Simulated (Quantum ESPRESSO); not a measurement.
# Bands by layer and vacuum level of monolayer T-SnS2

Aim: the bands that angle-resolved photoemission would see on monolayer T-SnS2, and the vacuum level. Spin–orbit coupling is left out of the bands unless a step names it.

Main program and level: Quantum ESPRESSO 7.5; DFT, PBEsol, plane waves, ultrasoft GBRV pseudopotentials, scalar-relativistic.

**1. The structure**

The cell holds 3 atoms: 2 S and 1 Sn. Its edges and angles: a = 3.639 Å, b = 3.639 Å, c = 17.934 Å, α = 90.0°, β = 90.0°, γ = 120.0°. It derives from SnS2. How the cell was made: sheets cut from a layered crystal; 1 sheet; biaxial strain (%): 0. Regions: L1, 1 atom (1 S); L2, 1 atom (1 Sn); L3, 1 atom (1 S). Vacuum lies along c.

**2. Relaxation**

The cut or typed positions aren't at rest, and spectra shift with geometry, so the relaxation comes first. A dispersion term is on.

File relax.in:

```
&control
  calculation = 'relax'
  prefix = 'pes'
  outdir = './tmp'
  pseudo_dir = './pp'
  tprnfor = .true.
  nstep = 45
  forc_conv_thr = 0.00117
/
&system
  ibrav = 0
  nat = 3
  ntyp = 2
  ecutwfc = 40.0
  ecutrho = 200.0
  occupations = 'smearing'
  nbnd = 21
  smearing = 'fd'
  degauss = 0.00147
  vdw_corr = 'dft-d3'
  dftd3_version = 4
/
&electrons
  conv_thr = 1.8e-08
  mixing_beta = 0.3
  electron_maxstep = 120
  mixing_mode = 'local-TF'
/
&ions
/
ATOMIC_SPECIES
S 32.0600 s_pbesol_v1.4.uspp.F.UPF
Sn 118.7100 sn_pbesol_v1.4.uspp.F.UPF
CELL_PARAMETERS angstrom
 3.639000000 0.000000000 0.000000000
 -1.819500000 3.151466444 0.000000000
 0.000000000 0.000000000 17.934000000
ATOMIC_POSITIONS crystal
S 0.333333333 0.666666667 0.581799933
Sn 0.000000000 0.000000000 0.500000000
S 0.666666667 0.333333333 0.418200067
K_POINTS automatic
6 6 1 0 0 0
```

Run with:

```console
> OMP_NUM_THREADS=1 mpirun -n 4 pw.x -nk 4 -in relax.in > relax.out
```

Log:

```text
Program PWSCF v.7.5 starts

     This program is part of the open-source Quantum ESPRESSO suite
     for quantum simulation of materials; please cite
         "P. Giannozzi et al., J. Phys.:Condens. Matter 21 395502 (2009);
         "P. Giannozzi et al., J. Phys.:Condens. Matter 29 465901 (2017);
         "P. Giannozzi et al., J. Chem. Phys. 152 154105 (2020);
          URL
     in publications or presentations arising from this work. More details at

     Parallel version (MPI & OpenMP), running on       4 processor cores
     Number of MPI processes:                 4
     Threads/MPI process:                     1

     MPI processes distributed on     1 nodes
     66306 MiB available memory on the printing compute node when the environment starts

     Current dimensions of program PWSCF are:
     Max number of different atomic species (ntypx) = 10
     Max number of k-points (npk) =  40000
     Max angular momentum in pseudopotentials (lmaxx) =  4
     Message from routine setup:
     using ibrav=0 with symmetry is DISCOURAGED, use correct ibrav instead

     K-points division:     npool     =       4
     Subspace diagonalization in iterative solution of the eigenvalue problem:
     a serial algorithm will be used

     G-vector sticks info
     --------------------
     sticks:   dense  smooth     PW     G-vecs:    dense   smooth      PW
     Sum         649     511    163                66345    47399    7833

     Using Slab Decomposition

     bravais-lattice index     =            0
     lattice parameter (alat)  =       6.8767  a.u.
     unit-cell volume          =    1387.9330 (a.u.)^3
     number of atoms/cell      =            3
     number of atomic types    =            2
     number of electrons       =        26.00
     number of Kohn-Sham states=           21
     kinetic-energy cutoff     =      40.0000  Ry
     charge density cutoff     =     200.0000  Ry
     scf convergence threshold =      1.8E-08
     mixing beta               =       0.3000
     number of iterations used =            8  local-TF  mixing
     energy convergence thresh.=      1.0E-04
     force convergence thresh. =      1.2E-03
     Exchange-correlation= SLA  PW   PSX  PSC
                           (   1   4  10   8   0   0   0)
     nstep                     =           45

     celldm(1)=   6.876713  celldm(2)=   0.000000  celldm(3)=   0.000000
     celldm(4)=   0.000000  celldm(5)=   0.000000  celldm(6)=   0.000000

     crystal axes: (cart. coord. in units of alat)
               a(1) = (   1.000000   0.000000   0.000000 )
               a(2) = (  -0.500000   0.866025   0.000000 )
               a(3) = (   0.000000   0.000000   4.928277 )

     reciprocal axes: (cart. coord. in units 2 pi/alat)
               b(1) = (  1.000000  0.577350 -0.000000 )
               b(2) = (  0.000000  1.154701  0.000000 )
               b(3) = (  0.000000 -0.000000  0.202911 )

     PseudoPot. # 1 for S  read from file:
     ./pp/s_pbesol_v1.4.uspp.F.UPF
     Pseudo is Ultrasoft + core correction, Zval =  6.0
     Generated by new atomic code, or converted to UPF format
     Using radial grid of  907 points,  6 beta functions with:
                l(1) =   0
                l(2) =   0
                l(3) =   1
                l(4) =   1
                l(5) =   2
                l(6) =   2
     Q(r) pseudized with  8 coefficients,  rinner =    1.300   1.300   1.300
                                                       1.300   1.300

     PseudoPot. # 2 for Sn read from file:
     ./pp/sn_pbesol_v1.4.uspp.F.UPF
     Pseudo is Ultrasoft + core correction, Zval = 14.0
     Generated by new atomic code, or converted to UPF format
     Using radial grid of  891 points,  6 beta functions with:
                l(1) =   0
                l(2) =   0
                l(3) =   1
                l(4) =   1
                l(5) =   2
                l(6) =   2
     Q(r) pseudized with  8 coefficients,  rinner =    1.350   1.350   1.350
                                                       1.350   1.350

     atomic species   valence    mass     pseudopotential
     S                 6.00    32.06000     S ( 1.00)
     Sn               14.00   118.71000     Sn( 1.00)

     12 Sym. Ops., with inversion, found

   Cartesian axes

     site n.     atom                  positions (alat units)
         1        S      tau(   1) = (  -0.0000000   0.5773503   2.8672712  )
         2        Sn     tau(   2) = (   0.0000000   0.0000000   2.4641385  )
         3        S      tau(   3) = (   0.5000000   0.2886751   2.0610058  )

     --------------------------------------------
     DFT-D3 Dispersion Correction (3-body terms):
     --------------------------------------------
       Reference C6 values for interpolation:

         atom   Coordination number   C6
         S          0.000           268.01
         S          0.995           261.99
         S          1.990           251.62
         Sn         0.000          1255.14
         Sn         0.951          1084.09
         Sn         1.950          1010.83
         Sn         2.926           818.29
         Sn         3.912           672.20

       Values used:

         atom   Coordination number  R0_AB[au]  C6      C8
         S          3.043            3.128    251.62  12327.26
         Sn         7.122            3.957    672.20  84369.06
         S          3.043            3.128    251.62  12327.26

         Molecular C6 ( Ry / a.u.^6 ) =      3319.24

     number of k points=     7  Fermi-Dirac smearing, width (Ry)=  0.0015
                       cart. coord. in units 2pi/alat
        k(    1) = (   0.0000000   0.0000000   0.0000000), wk =   0.0555556
        k(    2) = (   0.0000000   0.1924501   0.0000000), wk =   0.3333333
        k(    3) = (   0.0000000   0.3849002   0.0000000), wk =   0.3333333
        k(    4) = (   0.0000000  -0.5773503   0.0000000), wk =   0.1666667
        k(    5) = (   0.1666667   0.2886751   0.0000000), wk =   0.3333333
        k(    6) = (   0.1666667   0.4811252   0.0000000), wk =   0.6666667
        k(    7) = (   0.3333333   0.5773503   0.0000000), wk =   0.1111111

     Dense  grid:    66345 G-vectors     FFT dimensions: (  32,  32, 160)

     Smooth grid:    47399 G-vectors     FFT dimensions: (  27,  27, 144)

     Estimated max dynamical RAM per process >     102.17 MB

     Estimated total dynamical RAM >     360.10 MB

     Initial potential from superposition of free atoms

     starting charge      24.9999, renormalised to      26.0000

     negative rho (up, down):  1.661E-04 0.000E+00
[...]
5.1655   6.0935   6.7276   6.7276   7.0262

     the Fermi energy is    -1.9956 ev

!    total energy              =    -207.05968242 Ry
     estimated scf accuracy    <          7.1E-11 Ry
     smearing contrib. (-TS)   =      -0.00000000 Ry
     internal energy E=F+TS    =    -207.05968242 Ry

     The total energy is F=E-TS. E is the sum of the following terms:
     one-electron contribution =    -772.15330721 Ry
     hartree contribution      =     392.70420559 Ry
     xc contribution           =     -59.34627683 Ry
     ewald contribution        =     231.77513796 Ry
     DFT-D3 Dispersion         =      -0.03944193 Ry

     convergence has been achieved in   6 iterations

[...]
Forces acting on atoms (cartesian axes, Ry/au):

     atom    1 type  1   force =     0.00000000    0.00000000    0.00123805
     atom    2 type  2   force =     0.00000000   -0.00000000    0.00000000
     atom    3 type  1   force =     0.00000000    0.00000000   -0.00123805

     Total force =     0.001751     Total SCF correction =     0.000015
     Energy error            =      8.1E-06 Ry
     Gradient error          =      1.2E-03 Ry/Bohr

     number of scf cycles    =   3
     number of bfgs steps    =   2

     energy             old  =    -207.0596743598 Ry
     energy             new  =    -207.0596824202 Ry

     CASE: energy            _new < energy            _old

     new trust radius        =       0.0039332296 bohr
     new conv_thr            =       0.0000000002 Ry

ATOMIC_POSITIONS (crystal)
S                0.3333333330        0.6666666670        0.5820637001
Sn              -0.0000000000       -0.0000000000        0.5000000000
S                0.6666666670        0.3333333330        0.4179362999

     XML data file
     NEW-OLD atomic charge density approx. for the potential

     negative rho (up, down):  4.388E-05 0.000E+00

     total cpu time spent up to now is       29.5 secs

     per-process dynamical memory:    57.6 Mb

     Self-consistent Calculation

     iteration #  1     ecut=    40.00 Ry     beta= 0.30
     Davidson diagonalization with overlap
     ethr =  1.00E-06,  avg # of iterations =  2.9

     Threshold (ethr) on eigenvalues was too large:
     Diagonalizing with lowered threshold

     Davidson diagonalization with overlap
     ethr =  5.83E-09,  avg # of iterations =  5.3

     negative rho (up, down):  4.348E-05 0.000E+00

     total cpu time spent up to now is       31.6 secs

     total energy              =    -207.05968878 Ry
     estimated scf accuracy    <       0.00000075 Ry

     iteration #  2     ecut=    40.00 Ry     beta= 0.30
     Davidson diagonalization with overlap
     ethr =  2.90E-09,  avg # of iterations =  1.0

     negative rho (up, down):  4.242E-05 0.000E+00

     total cpu time spent up to now is       32.7 secs

     total energy              =    -207.05968857 Ry
     estimated scf accuracy    <       0.00000046 Ry

     iteration #  3     ecut=    40.00 Ry     beta= 0.30
     Davidson diagonalization with overlap
     ethr =  1.78E-09,  avg # of iterations =  2.0

     negative rho (up, down):  4.270E-05 0.000E+00

     total cpu time spent up to now is       34.0 secs

     total energy              =    -207.05968863 Ry
     estimated scf accuracy    <          7.9E-09 Ry

     iteration #  4     ecut=    40.00 Ry     beta= 0.30
     Davidson diagonalization with overlap
     ethr =  3.02E-11,  avg # of iterations =  4.4

     negative rho (up, down):  4.300E-05 0.000E+00

     total cpu time spent up to now is       35.2 secs

     total energy              =    -207.05968863 Ry
     estimated scf accuracy    <          3.4E-09 Ry

     iteration #  5     ecut=    40.00 Ry     beta= 0.30
     Davidson diagonalization with overlap
     ethr =  1.29E-11,  avg # of iterations =  1.9

     negative rho (up, down):  4.308E-05 0.000E+00

     total cpu time spent up to now is       36.2 secs

     total energy              =    -207.05968863 Ry
     estimated scf accuracy    <          7.2E-10 Ry

     iteration #  6     ecut=    40.00 Ry     beta= 0.30
     Davidson diagonalization with overlap
     ethr =  2.76E-12,  avg # of iterations =  2.6

     negative rho (up, down):  4.381E-05 0.000E+00

     total cpu time spent up to now is       36.9 secs

     End of self-consistent calculation

          k = 0.0000 0.0000 0.0000 (  5841 PWs)   bands (ev):

[...]
2.9800   3.9031   4.0784   4.9274   6.1913

          k = 0.0000 0.1925 0.0000 (  5902 PWs)   bands (ev):

[...]
3.5892   4.2796   4.5010   5.3809   5.5793

          k = 0.0000 0.3849 0.0000 (  5944 PWs)   bands (ev):

[...]
4.1916   4.6024   5.3884   5.9294   6.4815

          k = 0.0000-0.5774 0.0000 (  5934 PWs)   bands (ev):

   -23.2455 -23.1296 -23.1271 -23.0555 -23.0527 -14.0969 -13.5075  -9.2689
    -6.9195  -4.7457  -4.5400  -2.9769  -2.7072  -0.8990   2.2704   3.7433
     3.8893   4.2240   7.1199   7.2587   7.5541

          k = 0.1667 0.2887 0.0000 (  5929 PWs)   bands (ev):

   -23.2013 -23.1425 -23.1085 -23.0937 -23.0682 -15.1334 -13.6254  -8.0630
    -5.6172  -5.2118  -3.7615  -3.2907  -2.7952   0.5130   3.1215   3.5331
     3.8977   4.8176   5.2258   5.6205   5.8823

          k = 0.1667 0.4811 0.0000 (  5948 PWs)   bands (ev):

   -23.2222 -23.1453 -23.1157 -23.0738 -23.0547 -14.1945 -13.4011  -9.1274
    -6.5633  -5.5137  -4.7282  -3.3327  -2.8171   0.0243   3.2941   3.6919
     4.3164   4.5733   6.4426   7.0143   7.0791

          k = 0.3333 0.5774 0.0000 (  5907 PWs)   bands (ev):

   -23.1862 -23.1862 -23.0888 -23.0888 -23.0619 -13.5556 -13.5556  -9.4955
    -6.1213  -6.1213  -5.7063  -3.1226  -3.1226   0.2646   3.6898   3.6898
     5.1593   6.1016   6.7334   6.7334   7.0276

     the Fermi energy is    -1.9958 ev

!    total energy              =    -207.05968863 Ry
     estimated scf accuracy    <          8.1E-11 Ry
     smearing contrib. (-TS)   =      -0.00000000 Ry
     internal energy E=F+TS    =    -207.05968863 Ry

     The total energy is F=E-TS. E is the sum of the following terms:
     one-electron contribution =    -771.75961741 Ry
     hartree contribution      =     392.50844422 Ry
     xc contribution           =     -59.34393550 Ry
     ewald contribution        =     231.57484986 Ry
     DFT-D3 Dispersion         =      -0.03942981 Ry

     convergence has been achieved in   6 iterations

     negative rho (up, down):  4.381E-05 0.000E+00

     Forces acting on atoms (cartesian axes, Ry/au):

     atom    1 type  1   force =     0.00000000   -0.00000000    0.00033789
     atom    2 type  2   force =     0.00000000    0.00000000    0.00000000
     atom    3 type  1   force =     0.00000000    0.00000000   -0.00033789

     Total force =     0.000478     Total SCF correction =     0.000013
     Energy error            =      6.2E-06 Ry
     Gradient error          =      3.4E-04 Ry/Bohr

     bfgs converged in   4 scf cycles and   3 bfgs steps
     (criteria: energy <  1.0E-04 Ry, force <  1.2E-03 Ry/Bohr)

     End of BFGS Geometry Optimization

     Final energy             =    -207.0596886338 Ry

     File ./tmp/pes.bfgs deleted, as requested
Begin final coordinates

ATOMIC_POSITIONS (crystal)
S                0.3333333330        0.6666666670        0.5820637001
Sn              -0.0000000000       -0.0000000000        0.5000000000
S                0.6666666670        0.3333333330        0.4179362999
End final coordinates

     XML data file, charge density, pseudopotentials, collected wavefunctions

     Called by init_run:

     Called by electrons:

     Called by c_bands:

     Called by *egterg:

     Called by h_psi:
                                        0.00s GPU  (     291 calls)

     General routines

     Parallel routines

=------------------------------------------------------------------------------=
   JOB DONE.
=------------------------------------------------------------------------------=
```

It took 38 s on 4 MPI ranks of Arm Neoverse V1, shared host; 2.5 min of CPU time.

No atom moved by 0.005 Å in the relaxation.

A gap read on the k-mesh alone can miss the band edges.

Numbers from this step:

```yaml
free_energy: -2817.1906 eV
fermi_energy: -1.996 eV
gap_on_the_k_mesh: 1.538 eV
```

[end of part 1 of 3]

[Logs are printed without paths, hosts, clocks, repeated set-up lines and the standing remarks that a program may print on its own settings, such as how far it seeks lower states.]

[Hosts, paths, dates, database ids (printed as entryN), source tags and the programs' standing remarks are cut or masked in the printed files.]

[Maps of the electrostatic potential energy from the unnamed code leave out the sawtooth potential of an applied field or a dipole correction, so their vacuum need not be flat; work functions include it.]
